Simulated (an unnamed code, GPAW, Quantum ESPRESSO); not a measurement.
# Monolayer T-Tl2O: surface electronic structure, part 2 of 3

Wanted: the bands by layer, the work function or ionisation potential, and valence spectra of monolayer T-Tl2O. Spin–orbit coupling is left out of the bands unless a step names it.

unnamed code, Quantum ESPRESSO 7.5 and GPAW 26.7.0; DFT, LDA, plane-wave PAW, default files, scalar-relativistic (the session's first sound run).

So far, gap on the k-mesh (eV): step 2 (the crystal that the slab is cut from) 0.579.

## (4) Bands by layer

The main run: bands along the zone's path, the projected DOS and the planar potential.

Input file input.yaml:

```yaml
crystal:
  lattice:
    - [3.350450389, 0.0024222567, 0.0]
    - [-1.6774419823, 2.9004326394, 0.0]
    - [0.0, 0.0, 18.0194668916]
  atoms:
    - { symbol: Tl, position: [0.0090298151, 0.0045149075, 0.5850444083] }
    - { symbol: O, position: [0.6757064636, 0.3378532318, 0.5000379643] }
    - { symbol: Tl, position: [0.3423122854, 0.6711561427, 0.4150298114] }
kpoints:
  mp_grid: { grid: [12, 12, 1] }
scf:
  occupations: { method: fermi_dirac, width: 0.02 }
  n_extra_bands: 8
hamiltonian:
  xc: lda
  pseudopotentials: { kind: paw }
output:
  forces: true
  write_potential: true
  volumetric_format: []
  efg: { contact_densities: true }
  dos:
    projected: true
    de: 0.05
    e_range: [-30, 12]
    method: { smearing: { sigma: 0.12, scheme: gaussian } }
  eigenstates:
    kpoints:
      - [0.5, 0.0, 0.0]
      - [0.45, 0.0, 0.0]
      - [0.4, 0.0, 0.0]
      - [0.35, 0.0, 0.0]
      - [0.3, 0.0, 0.0]
      - [0.25, 0.0, 0.0]
      # [... 30 more points ...]
      - [0.05555556, 0.05555556, 0.0]
      - [0.02777778, 0.02777778, 0.0]
    e_range: [-8.0, 6.0]
    unfold:
      supercell_matrix: [[1, 0, 0], [0, 1, 0], [0, 0, 1]]
      layers:
        axis: 3
        edges: [0.193047, 0.436281, 0.46674, 0.533334, 0.563736, 0.807027]
```

The run is started by

```
$ dft run input.yaml --threads 4 --pin off --max-ram 12288MiB --backend cpu --events-out ev --progress --plain --runs-dir out
```

Elapsed: 7.7 s, on 4 threads of Intel Xeon Platinum 8488C (Sapphire Rapids), shared host; peak memory 0.6 GiB.

This step gave:

```yaml
free_energy: -22847.3560 eV
fermi_energy: 0.1885 eV
gap_on_the_k_mesh: 0.5059 eV
share_of_occupied_states_in_no_projected_shell: 0.0025 of the occupied states in the window
ionisation_potential_upper_face: 5.099 eV
upper_vacuum_level_less_the_lowest_empty_level_kohn_sham_affinity: 4.593 eV
ionisation_potential_lower_face: 5.099 eV
```

A(k,E), total over k along the path and E. Zero: valence-band maximum.

Values in eV⁻¹, 12 rows by 16 columns, each cell a mean:
```
0.12 1.04 0.89 0.98 0.89 0.84 0.08 0.07 0.75 0.82 1.59 0.88 0.99 0.89 1.04 0.12
0.78 1.06 0.30 0.16 0.49 1.10 0.70 0.67 1.27 1.06 0.50 0.46 0.16 0.30 1.06 0.78
0.47 0.11 0.60 0.32 0.48 0.30 0.32 0.31 0.87 0.79 0.07 0.50 0.31 0.60 0.11 0.47
0.39 0.05 0.18 0.63 0.08 0.07 0.43 0.66 0.19 0.10 0.05 0.08 0.64 0.18 0.05 0.39
0.61 0.11 0.10 0.11 0.10 0.11 1.00 1.09 0.55 0.34 0.13 0.10 0.11 0.10 0.11 0.61
0.68 0.97 1.18 1.45 1.09 0.96 0.47 0.26 1.18 1.44 1.10 1.06 1.46 1.18 0.97 0.68
1.38 1.62 1.47 1.23 1.53 1.65 1.18 0.86 0.27 0.20 1.26 1.56 1.22 1.47 1.62 1.38
0.61 0.14 0.10 0.08 0.12 0.14 0.95 1.34 0.85 0.85 0.35 0.11 0.08 0.10 0.14 0.61
0.51 0.06 0.05 0.04 0.05 0.11 0.58 0.51 0.67 0.73 0.09 0.05 0.04 0.05 0.06 0.51
0.42 0.41 0.11 0.08 0.13 0.60 0.24 0.32 1.11 0.96 0.64 0.13 0.08 0.11 0.41 0.42
0.77 1.29 0.91 0.85 1.05 1.13 0.77 0.63 0.11 0.23 1.11 1.02 0.85 0.91 1.29 0.77
0.05 0.15 0.81 0.85 0.66 0.08 0.05 0.04 0.03 0.03 0.08 0.69 0.85 0.81 0.15 0.05
```
Columns: k along the path (Å⁻¹) from 0 to 5.12 (not evenly spaced); rows upwards: E (eV) from -7.44 to 4.73.

A(k,E), top over k along the path and E. Zero: valence-band maximum.

Values in eV⁻¹, 12 rows by 16 columns, each cell a mean:
```
0.04 0.34 0.29 0.30 0.29 0.27 0.03 0.02 0.28 0.31 0.50 0.29 0.30 0.29 0.34 0.04
0.25 0.34 0.08 0.05 0.13 0.37 0.22 0.21 0.47 0.37 0.17 0.12 0.05 0.08 0.34 0.25
0.16 0.03 0.15 0.08 0.12 0.11 0.11 0.10 0.32 0.31 0.02 0.13 0.08 0.15 0.03 0.16
0.14 0.01 0.04 0.17 0.02 0.02 0.15 0.24 0.07 0.03 0.01 0.02 0.17 0.04 0.01 0.14
0.20 0.02 0.02 0.02 0.02 0.02 0.34 0.35 0.17 0.10 0.03 0.02 0.02 0.02 0.02 0.20
0.18 0.18 0.17 0.17 0.17 0.20 0.13 0.07 0.37 0.39 0.23 0.17 0.17 0.17 0.18 0.18
0.20 0.21 0.11 0.07 0.13 0.24 0.15 0.16 0.06 0.04 0.18 0.13 0.07 0.11 0.21 0.20
0.16 0.02 0.01 0.01 0.02 0.02 0.26 0.29 0.12 0.11 0.04 0.01 0.01 0.01 0.02 0.16
0.12 0.01 0.01 0.01 0.01 0.03 0.13 0.10 0.11 0.14 0.02 0.01 0.01 0.01 0.01 0.12
0.10 0.11 0.03 0.03 0.04 0.16 0.05 0.06 0.18 0.18 0.16 0.04 0.02 0.03 0.11 0.10
0.14 0.34 0.29 0.29 0.32 0.27 0.13 0.11 0.02 0.04 0.29 0.31 0.29 0.29 0.34 0.14
0.01 0.04 0.24 0.25 0.19 0.02 0.01 0.01 0.01 0.01 0.02 0.20 0.25 0.24 0.04 0.01
```
Columns: k along the path (Å⁻¹) from 0 to 5.12 (not evenly spaced); rows upwards: E (eV) from -7.44 to 4.73.

A(k,E), middle over k along the path and E. Zero: valence-band maximum.

Ten even steps from '0' (0.01 eV⁻¹) to '9' (1.82 eV⁻¹), each cell a mean:
```
001000000110000000021000000100
000000000000000000111000000000
001100000110000001001000001100
110100001001111110000100001011
000010011000000000000100010000
000001110000000000000011100000
000000000000000000000000000000
000000000000000000000000000000
100000000000222100000000000001
111210001211000122222100012111
022357964221000112322469753220
367799898775332000037998997763
332321013323320000044210123233
000000000000111332410000000000
100000000000234101100000000001
100000000001001201000000000001
000000000000000142100000000000
000000000000000233100000000000
222100001222223101232000001222
101101110100100000001011101101
000000001000000000000100000000
000000100000000000000001000000
```
Columns: k along the path (Å⁻¹) from 0 to 5.12 (not evenly spaced); rows upwards: E (eV) from -7.44 to 4.73.

Peaks of A(k,E) at the labelled points: for each region the eleven nearest the zero at most, each over 6 % of that point's highest, and the highest may be left out; weight and spread sum the levels within three half widths or 0.3 eV, so near peaks share levels. Peaks of the spectral function, the first 40 of 99 rows:

| point | weight on | E (eV) | A (1/eV) | weight near the peak | rms spread of levels (eV) |
| --- | --- | --- | --- | --- | --- |
| (½,0) | total | -5.7 | 2.138 | 1 | 0 |
| (½,0) | total | -3.38 | 2.267 | 1 | 0 |
| (½,0) | total | -2.72 | 2.31 | 1 | 0 |
| (½,0) | total | -1.88 | 2.231 | 1 | 0 |
| (½,0) | total | -0.04 | 2.299 | 1 | 0 |
| (½,0) | total | 0.5 | 2.295 | 1 | 0 |
| (½,0) | total | 2.88 | 2.144 | 1 | 0 |
| (½,0) | top | -5.7 | 0.361 | 0.168 | 0 |
| (½,0) | top | -3.38 | 0.414 | 0.174 | 0 |
| (½,0) | top | -2.72 | 0.814 | 0.372 | 0 |
| (½,0) | top | -1.9 | 0.134 | 0.046 | 0 |
| (½,0) | top | -0.04 | 0.722 | 0.311 | 0 |
| (½,0) | top | 0.5 | 0.859 | 0.381 | 0 |
| (½,0) | top | 2.88 | 0.661 | 0.308 | 0 |
| (½,0) | middle | -5.7 | 0.998 | 0.468 | 0 |
| (½,0) | middle | -3.38 | 0.885 | 0.402 | 0 |
| (½,0) | middle | -2.72 | 0.269 | 0.079 | 0 |
| (½,0) | middle | -1.88 | 1.753 | 0.818 | 0 |
| (½,0) | middle | -0.04 | 0.731 | 0.332 | 0 |
| (½,0) | middle | 0.5 | 0.247 | 0.088 | 0 |
| (½,0) | middle | 2.88 | 0.616 | 0.288 | 0 |
| Γ | total | -7.16 | 2.157 | 1 | 0 |
| Γ | total | -5.98 | 2.161 | 1 | 0 |
| Γ | total | -1.34 | 5.332 | 3 | 0.074 |
| Γ | total | 1.48 | 2.157 | 1 | 0 |
| Γ | total | 4.06 | 2.215 | 1 | 0 |
| Γ | top | -7.16 | 0.63 | 0.292 | 0 |
| Γ | top | -5.98 | 0.754 | 0.351 | 0 |
| Γ | top | -1.2 | 0.491 | 0.257 | 0.064 |
| Γ | top | 1.48 | 0.594 | 0.277 | 0 |
| Γ | top | 4.06 | 0.756 | 0.35 | 0 |
| Γ | middle | -7.16 | 0.342 | 0.157 | 0 |
| Γ | middle | -5.98 | 0.344 | 0.157 | 0 |
| Γ | middle | -1.34 | 4.161 | 2.185 | 0.063 |
| Γ | middle | 1.48 | 0.641 | 0.295 | 0 |
| Γ | middle | 4.06 | 0.273 | 0.125 | 0 |
| (0,½) | total | -5.7 | 2.138 | 1 | 0 |
| (0,½) | total | -3.38 | 2.267 | 1 | 0 |
| (0,½) | total | -2.72 | 2.309 | 1 | 0 |
| (0,½) | total | -1.88 | 2.231 | 1 | 0 |

The DOS has structure finer than the step of the table below, so its rows give means over 1 eV, whole bins alone (the curve runs from -18.9 to 7.39 eV). Peaks (eV: height): total -16.7: 5.21, -9.9: 29.5, -5.7: 4.83, 5.8: 4.53; Tl 5d -9.9: 29.1; O 2p -5.6: 1.27, -2.8: 1.08, -1.7: 2.68, -0.8: 2.22; Tl 6s -5.7: 2.33, -4.1: 0.685, -0.7: 0.853, 4.3: 0.532; Tl 6p 3.1: 1.71, 4.3: 1.89, 5.7: 2.77, 6.8: 1.94.

DOS against E, zero at the valence-band maximum; means over each step; values in states/eV/cell:

| E (eV) | total | Tl 5d | O 2p | Tl 6s | Tl 6p | O 2s |
| --- | --- | --- | --- | --- | --- | --- |
| -18 | 0 | 0 | 0 | 0 | 0 | 7.6e-6 |
| -17 | 1.98 | 0.0819 | 7.3e-5 | 0.0547 | 0.284 | 1.56 |
| -16 | 0.0186 | 0.00111 | 0 | 1.3e-4 | 0.00195 | 0.0154 |
| -15 | 0 | 0 | 0 | 0 | 0 | 0 |
| -14 | 0 | 0 | 0 | 0 | 0 | 0 |
| -13 | 0 | 0 | 0 | 0 | 0 | 0 |
| -12 | 0 | 0 | 0 | 0 | 0 | 0 |
| -11 | 1.83 | 1.76 | 0.0344 | 0.0253 | 0.0134 | 6.6e-4 |
| -10 | 18.0 | 17.6 | 0.179 | 0.0534 | 0.0971 | 0.0580 |
| -9 | 0.137 | 0.130 | 1.2e-4 | 1.9e-5 | 2.3e-4 | 0.00645 |
| -8 | 0 | 0 | 0 | 8.3e-6 | 0 | 0 |
| -7 | 0.321 | 0.0286 | 0.0628 | 0.182 | 0.0468 | 0 |
| -6 | 1.92 | 0.0940 | 0.426 | 0.963 | 0.307 | 0.119 |
| -5 | 0.977 | 0.0448 | 0.313 | 0.425 | 0.177 | 0.0145 |
| -4 | 0.704 | 0.0231 | 0.257 | 0.310 | 0.108 | 0.00218 |
| -3 | 0.826 | 0.0317 | 0.481 | 0.143 | 0.159 | 0.00273 |
| -2 | 2.22 | 0.0618 | 1.57 | 0.210 | 0.356 | 0.00566 |
| -1 | 2.52 | 0.0437 | 1.37 | 0.540 | 0.535 | 0.00881 |
| 0 | 0.531 | 0.00283 | 0.169 | 0.205 | 0.144 | 0.00572 |
| 1 | 0.279 | 0.00179 | 0.0170 | 0.0249 | 0.207 | 0.0206 |
| 2 | 0.643 | 0.00436 | 0.0404 | 0.0715 | 0.462 | 0.0460 |
| 3 | 1.60 | 0.0175 | 0.259 | 0.134 | 1.10 | 0.0435 |
| 4 | 1.60 | 0.00684 | 0.147 | 0.276 | 1.03 | 0.0299 |
| 5 | 1.54 | 0.00728 | 0.139 | 0.100 | 0.960 | 0.0183 |
| 6 | 2.88 | 0.00763 | 0.172 | 0.106 | 1.61 | 0.0117 |

This run's widths, added to any smearing of the DOS itself: Gaussian 0.45 eV, Lorentzian 0.05 eV. Table of intensity by binding energy, zero at the valence-band maximum; values in % of the maximum within 13 eV:

| binding energy (eV) | 21.2 eV | 60 eV | 1486.7 eV | 2150 eV | 5414.7 eV |
| --- | --- | --- | --- | --- | --- |
| -1 | 0.300 | 0.0202 | 0.0109 | 0.0109 | 0.0133 |
| 0 | 10.1 | 0.427 | 0.224 | 0.236 | 0.402 |
| 1 | 64.6 | 2.96 | 0.861 | 0.864 | 1.31 |
| 2 | 75.2 | 3.68 | 0.752 | 0.712 | 0.904 |
| 3 | 26.5 | 1.36 | 0.376 | 0.367 | 0.462 |
| 4 | 14.6 | 0.755 | 0.428 | 0.443 | 0.674 |
| 5 | 16.0 | 0.866 | 0.588 | 0.608 | 0.903 |
| 6 | 18.1 | 1.14 | 1.18 | 1.20 | 1.74 |
| 7 | 4.73 | 0.438 | 0.434 | 0.448 | 0.603 |
| 8 | 0.131 | 0.199 | 0.197 | 0.197 | 0.200 |
| 9 | - | 1.16 | 1.17 | 1.16 | 1.16 |
| 10 | - | 99.4 | 99.3 | 99.3 | 99.4 |
| 11 | - | 4.35 | 4.34 | 4.34 | 4.35 |
| 12 | - | 0.236 | 0.236 | 0.236 | 0.236 |
| 13 | - | 0.0966 | 0.0965 | 0.0962 | 0.0962 |
| 14 | - | 0.0541 | 0.0546 | 0.0540 | 0.0537 |
| 15 | - | 0.0379 | 0.0399 | 0.0384 | 0.0373 |
| 16 | - | 0.0662 | 0.0850 | 0.0724 | 0.0614 |
| 17 | - | 2.12 | 3.13 | 2.50 | 1.97 |
| 18 | - | 0.0255 | 0.0315 | 0.0276 | 0.0245 |

Maxima picked by a test of local sharpness, so broad peaks and shoulders can be missing; peaks within 0.45 eV of a curve's cut are left out. Valence peaks, by row:

| photon energy (eV) | binding energy (eV) | height (% of the maximum within 13 eV) | main shell | its share (%) |
| --- | --- | --- | --- | --- |
| 21.2 | 5.64 | 44.07 | O 2p | 77.24 |
| 21.2 | 4.14 | 15.87 | O 2p | 84.05 |
| 21.2 | 2.79 | 33.68 | O 2p | 91.13 |
| 21.2 | 1.74 | 100 | O 2p | 93.81 |
| 21.2 | 0.8397 | 70.78 | O 2p | 87.9 |
| 60 | 9.99 | 100 | Tl 5d | 99.62 |
| 60 | 1.74 | 4.897 | O 2p | 90.16 |
| 1487 | 16.79 | 4.339 | O 2s | 80.69 |
| 1487 | 9.99 | 100 | Tl 5d | 99.85 |
| 2150 | 9.99 | 100 | Tl 5d | 99.87 |
| 5415 | 9.99 | 100 | Tl 5d | 99.84 |

From the valence-band maximum. Planar mean, electrostatic potential against z:

| z (Å) | planar mean, electrostatic potential (eV) |
| --- | --- |
| 0 | 5.10 |
| 1 | 5.10 |
| 2 | 5.10 |
| 3 | 5.10 |
| 4 | 5.09 |
| 5 | 5.04 |
| 6 | 4.08 |
| 7 | -8.11 |
| 8 | -7.46 |
| 9 | -2.68 |
| 10 | -7.11 |
| 11 | -8.45 |
| 12 | 4.03 |
| 13 | 5.03 |
| 14 | 5.09 |
| 15 | 5.10 |
| 16 | 5.10 |
| 17 | 5.10 |

The intensity has structure finer than the step of the table below, so its rows give means over 1 eV, whole bins alone (the curve runs from -18.9 to 1.39 eV). Peaks (eV: height): O K -10.3: 13.3, -5.6: 37.5, -1.7: 99.8, -0.8: 68.8; O K, E along x -5.6: 48.9, -1.7: 143; O K, E along y -5.6: 48.9, -1.7: 143; O K, E along z -2.9: 49.6, -0.8: 161.

Shapes are the site's partial DOS without matrix elements, which overweights lines from ligand s bands. Table of intensity by emission energy less the core level's binding energy, zero at the valence-band maximum; means over each step; values in % of the unpolarised maximum:

| emission energy less the core level's binding energy (eV) | O K | O K, E along x | O K, E along y | O K, E along z |
| --- | --- | --- | --- | --- |
| -18 | 0.0279 | 0.0277 | 0.0277 | 0.0284 |
| -17 | 0.0357 | 0.0367 | 0.0367 | 0.0336 |
| -16 | 0.0395 | 0.0390 | 0.0390 | 0.0406 |
| -15 | 0.0487 | 0.0477 | 0.0477 | 0.0508 |
| -14 | 0.0634 | 0.0616 | 0.0616 | 0.0670 |
| -13 | 0.0908 | 0.0870 | 0.0870 | 0.0986 |
| -12 | 0.171 | 0.157 | 0.157 | 0.198 |
| -11 | 2.50 | 1.77 | 1.77 | 3.96 |
| -10 | 7.25 | 7.53 | 7.53 | 6.70 |
| -9 | 0.433 | 0.434 | 0.434 | 0.429 |
| -8 | 0.439 | 0.342 | 0.342 | 0.633 |
| -7 | 3.52 | 0.756 | 0.756 | 9.04 |
| -6 | 18.0 | 19.8 | 19.8 | 14.3 |
| -5 | 16.5 | 17.1 | 17.1 | 15.5 |
| -4 | 12.5 | 8.77 | 8.77 | 20.0 |
| -3 | 23.6 | 18.7 | 18.7 | 33.4 |
| -2 | 68.3 | 95.9 | 95.9 | 13.2 |
| -1 | 61.7 | 45.5 | 45.5 | 94.2 |
| 0 | 12.2 | 10.8 | 10.8 | 15.2 |

Sums over each group's atoms; left-over states aren't shared out by site. Site centres, by row:

| group | element | shell | occupied states | centre of occupied part (eV) | centre up to the window's top (eV) |
| --- | --- | --- | --- | --- | --- |
| layer 1 | Tl | 6s | 1.555 | -4.299 | -2.586 |
| layer 1 | Tl | 6p | 1.107 | -5 | 2.278 |
| layer 1 | Tl | 5d | 9.97 | -10.02 | -9.982 |
| layer 2 | O | 2s | 1.793 | -15.53 | -13.84 |
| layer 2 | O | 2p | 4.859 | -2.767 | -1.619 |
| layer 3 | Tl | 6s | 1.555 | -4.299 | -2.585 |
| layer 3 | Tl | 6p | 1.107 | -5 | 2.278 |
| layer 3 | Tl | 5d | 9.97 | -10.02 | -9.981 |

The spectra weight each projected shell by its atomic cross section (Dirac–Hartree–Slater) and angular factor, for unpolarised light with the analyser at 60° from the beam. Broadening, on top of any smearing of the DOS itself: a Gaussian of 0.45 eV and a Lorentzian of 0.05 eV plus 0 times the binding energy (full widths), Fermi edge at 300 K. Each atom is damped by exp[−depth/(λ cos θ)], θ = 30° from the normal, λ from the universal curve. Curves are cut 10 eV under the photon energy, above any shell that the free atom's threshold puts out of reach, or at the lower edge of the window: 8.9 eV at 21.2 eV, 18.9 eV at 60 eV, 18.9 eV at 1486.7 eV, 18.9 eV at 2150 eV and 18.9 eV at 5414.7 eV. Dipole terms alone, which is rough above 3 keV; no background, satellites or final-state effects.

Share of each shell in the spectrum's area (%), by photon energy:

| shell | 21.2 eV | 60 eV | 1486.7 eV | 2150 eV | 5414.7 eV |
| --- | --- | --- | --- | --- | --- |
| Tl 6s | 4.4 | 0.1 | 1.9 | 2.2 | 4.0 |
| Tl 6p | 8.2 | 0.2 | 0.6 | 0.7 | 1.2 |
| Tl 5d | 0.0 | 89.1 | 94.5 | 95.0 | 93.5 |
| O 2s | 0.0 | 1.6 | 2.5 | 1.9 | 1.2 |
| O 2p | 87.4 | 9.0 | 0.4 | 0.2 | 0.1 |

Cross sections used, in Mb an electron:

| shell | 21.2 eV | 60 eV | 1486.7 eV | 2150 eV | 5414.7 eV |
| --- | --- | --- | --- | --- | --- |
| Tl 6s | 0.21 | 0.017 | 4.1e-4 | 2.3e-4 | 4.6e-5 |
| Tl 6p | 0.60 | 0.036 | 1.9e-4 | 1.1e-4 | 2.0e-5 |
| Tl 5d | - | 2.0 | 0.0032 | 0.0016 | 1.7e-4 |
| O 2s | - | 0.41 | 9.4e-4 | 3.5e-4 | 2.4e-5 |
| O 2p | 2.7 | 0.89 | 6.3e-5 | 1.6e-5 | 4.6e-7 |

Regions along c: top from 10.2 to 14.5 Å, middle from 8.4 to 9.6 Å.

States with weight above 0.08 nearest the zero at (½,0) of the zone, within the window kept, -7.2 to 4.8 eV (levels that the program groups as degenerate share a row):

| E (eV) | weight, total | weight, top | weight, middle |
| --- | --- | --- | --- |
| -5.71 | 1.00 | 0.17 | 0.47 |
| -3.38 | 1.00 | 0.17 | 0.40 |
| -2.73 | 1.00 | 0.37 | 0.08 |
| -1.89 | 1.00 | 0.05 | 0.82 |
| -0.05 | 1.00 | 0.31 | 0.33 |
| 0.51 | 1.00 | 0.38 | 0.09 |
| 2.87 | 1.00 | 0.31 | 0.29 |

States with weight above 0.08 nearest the zero at Γ of the zone, within the window kept, -7.2 to 4.8 eV (levels that the program groups as degenerate share a row):

| E (eV) | weight, total | weight, top | weight, middle |
| --- | --- | --- | --- |
| -7.17 | 1.00 | 0.29 | 0.16 |
| -5.99 | 1.00 | 0.35 | 0.16 |
| -1.36 | 1.00 | 0.03 | 0.87 |
| -1.36 | 1.00 | 0.03 | 0.87 |
| -1.20 | 1.00 | 0.20 | 0.44 |
| 1.48 | 1.00 | 0.28 | 0.29 |
| 4.05 | 1.00 | 0.35 | 0.12 |

States with weight above 0.08 nearest the zero at (0,½) of the zone, within the window kept, -7.2 to 4.8 eV (levels that the program groups as degenerate share a row):

| E (eV) | weight, total | weight, top | weight, middle |
| --- | --- | --- | --- |
| -5.71 | 1.00 | 0.17 | 0.47 |
| -3.38 | 1.00 | 0.17 | 0.40 |
| -2.73 | 1.00 | 0.37 | 0.08 |
| -1.89 | 1.00 | 0.05 | 0.82 |
| -0.05 | 1.00 | 0.31 | 0.33 |
| 0.51 | 1.00 | 0.38 | 0.09 |
| 2.87 | 1.00 | 0.31 | 0.29 |

States with weight above 0.08 nearest the zero at (½,½) of the zone, within the window kept, -7.2 to 4.8 eV (levels that the program groups as degenerate share a row):

| E (eV) | weight, total | weight, top | weight, middle |
| --- | --- | --- | --- |
| -5.71 | 1.00 | 0.17 | 0.47 |
| -3.38 | 1.00 | 0.17 | 0.40 |
| -2.73 | 1.00 | 0.37 | 0.08 |
| -1.89 | 1.00 | 0.05 | 0.82 |
| -0.05 | 1.00 | 0.31 | 0.33 |
| 0.51 | 1.00 | 0.38 | 0.09 |
| 2.87 | 1.00 | 0.31 | 0.29 |

The largest force component on a free atom is 0.054 eV/Å, a little over the usual target of 0.03 eV/Å.

## (5) The same cell in Quantum ESPRESSO

This step: DFT, LDA, plane waves, ultrasoft GBRV pseudopotentials, scalar-relativistic (Quantum ESPRESSO 7.5).

The main run's cell is run in Quantum ESPRESSO, with other potentials, to see which digits hang on the program.

Input file scf.in:

```
&control
  calculation = 'scf'
  prefix = 'pes'
  outdir = './tmp'
  pseudo_dir = './pp'
  tprnfor = .true.
/
&system
  ibrav = 0
  nat = 3
  ntyp = 2
  ecutwfc = 40.0
  ecutrho = 200.0
  occupations = 'smearing'
  nbnd = 24
  smearing = 'fd'
  degauss = 0.00147
/
&electrons
  conv_thr = 1.8e-08
  mixing_beta = 0.3
  electron_maxstep = 120
  mixing_mode = 'local-TF'
/
ATOMIC_SPECIES
Tl 204.3800 tl_lda_v1.2.uspp.F.UPF
O 15.9990 o_lda_v1.2.uspp.F.UPF
CELL_PARAMETERS angstrom
 3.350450389 0.002422257 -0.000000000
 -1.677441982 2.900432639 0.000000000
 -0.000000000 -0.000000000 18.019466892
ATOMIC_POSITIONS crystal
Tl 0.009029815 0.004514908 0.585044408
O 0.675706464 0.337853232 0.500037964
Tl 0.342312285 0.671156143 0.415029811
K_POINTS automatic
12 12 1 0 0 0
```

The run is started by

```
$ OMP_NUM_THREADS=1 mpirun -n 4 pw.x -nk 4 -in scf.in > scf.out
```

This step gave:

| Property | Result |
| --- | --- |
| free energy | -4380.7175 eV |
| Fermi energy | 0.2869 eV |
| gap on the k-mesh | 0.5103 eV |

## (6) Quantum ESPRESSO: planar potential

pp.x writes the bare plus Hartree potential and average.x takes its planar mean, whose flat part in the vacuum is the vacuum level.

Input file pp.in:

```
&inputpp
  prefix = 'pes'
  outdir = './tmp'
  filplot = 'v.dat'
  plot_num = 11
/
```

Input file average.in:

```
1
v.dat
1.0
400
3
3.779
```

The run is started by

```
$ OMP_NUM_THREADS=1 pp.x -in pp.in > pp.out
$ OMP_NUM_THREADS=1 average.x < average.in > average.out
```

This step gave:

| Item | Value |
| --- | --- |
| ionisation potential, upper face | 5.111 eV |
| upper vacuum level less the lowest empty level (Kohn–Sham affinity) | 4.601 eV |
| ionisation potential, lower face | 5.111 eV |

From the valence-band maximum. The planar mean, electrostatic potential by z:

| z (Å) | planar mean, electrostatic potential (eV) |
| --- | --- |
| 0.0 | 5.11 |
| 0.5 | 5.11 |
| 1.0 | 5.11 |
| 1.5 | 5.11 |
| 2.0 | 5.11 |
| 2.5 | 5.11 |
| 3.0 | 5.11 |
| 3.5 | 5.11 |
| 4.0 | 5.11 |
| 4.5 | 5.10 |
| 5.0 | 5.05 |
| 5.5 | 4.86 |
| 6.0 | 4.11 |
| 6.5 | 0.918 |
| 7.0 | -8.55 |
| 7.5 | -13.8 |
| 8.0 | -7.79 |
| 8.5 | -0.436 |
| 9.0 | -4.10 |
| 9.5 | -0.431 |
| 10.0 | -7.37 |
| 10.5 | -13.8 |
| 11.0 | -8.96 |
| 11.5 | 0.639 |
| 12.0 | 4.06 |
| 12.5 | 4.85 |
| 13.0 | 5.05 |
| 13.5 | 5.09 |
| 14.0 | 5.11 |
| 14.5 | 5.11 |
| 15.0 | 5.11 |
| 15.5 | 5.11 |
| 16.0 | 5.11 |
| 16.5 | 5.11 |
| 17.0 | 5.11 |
| 17.5 | 5.11 |

(Part 2 of 3 ends here.)

[Logs are printed without paths, hosts, clocks, repeated set-up lines and the standing remarks that a program may print on its own settings, such as how far it seeks lower states.]

[Hosts, paths, dates, database ids (printed as entryN), source tags and the programs' standing remarks are cut or masked in the printed files.]

[Maps of the electrostatic potential energy from the unnamed code leave out the sawtooth potential of an applied field or a dipole correction, so their vacuum need not be flat; work functions include it.]
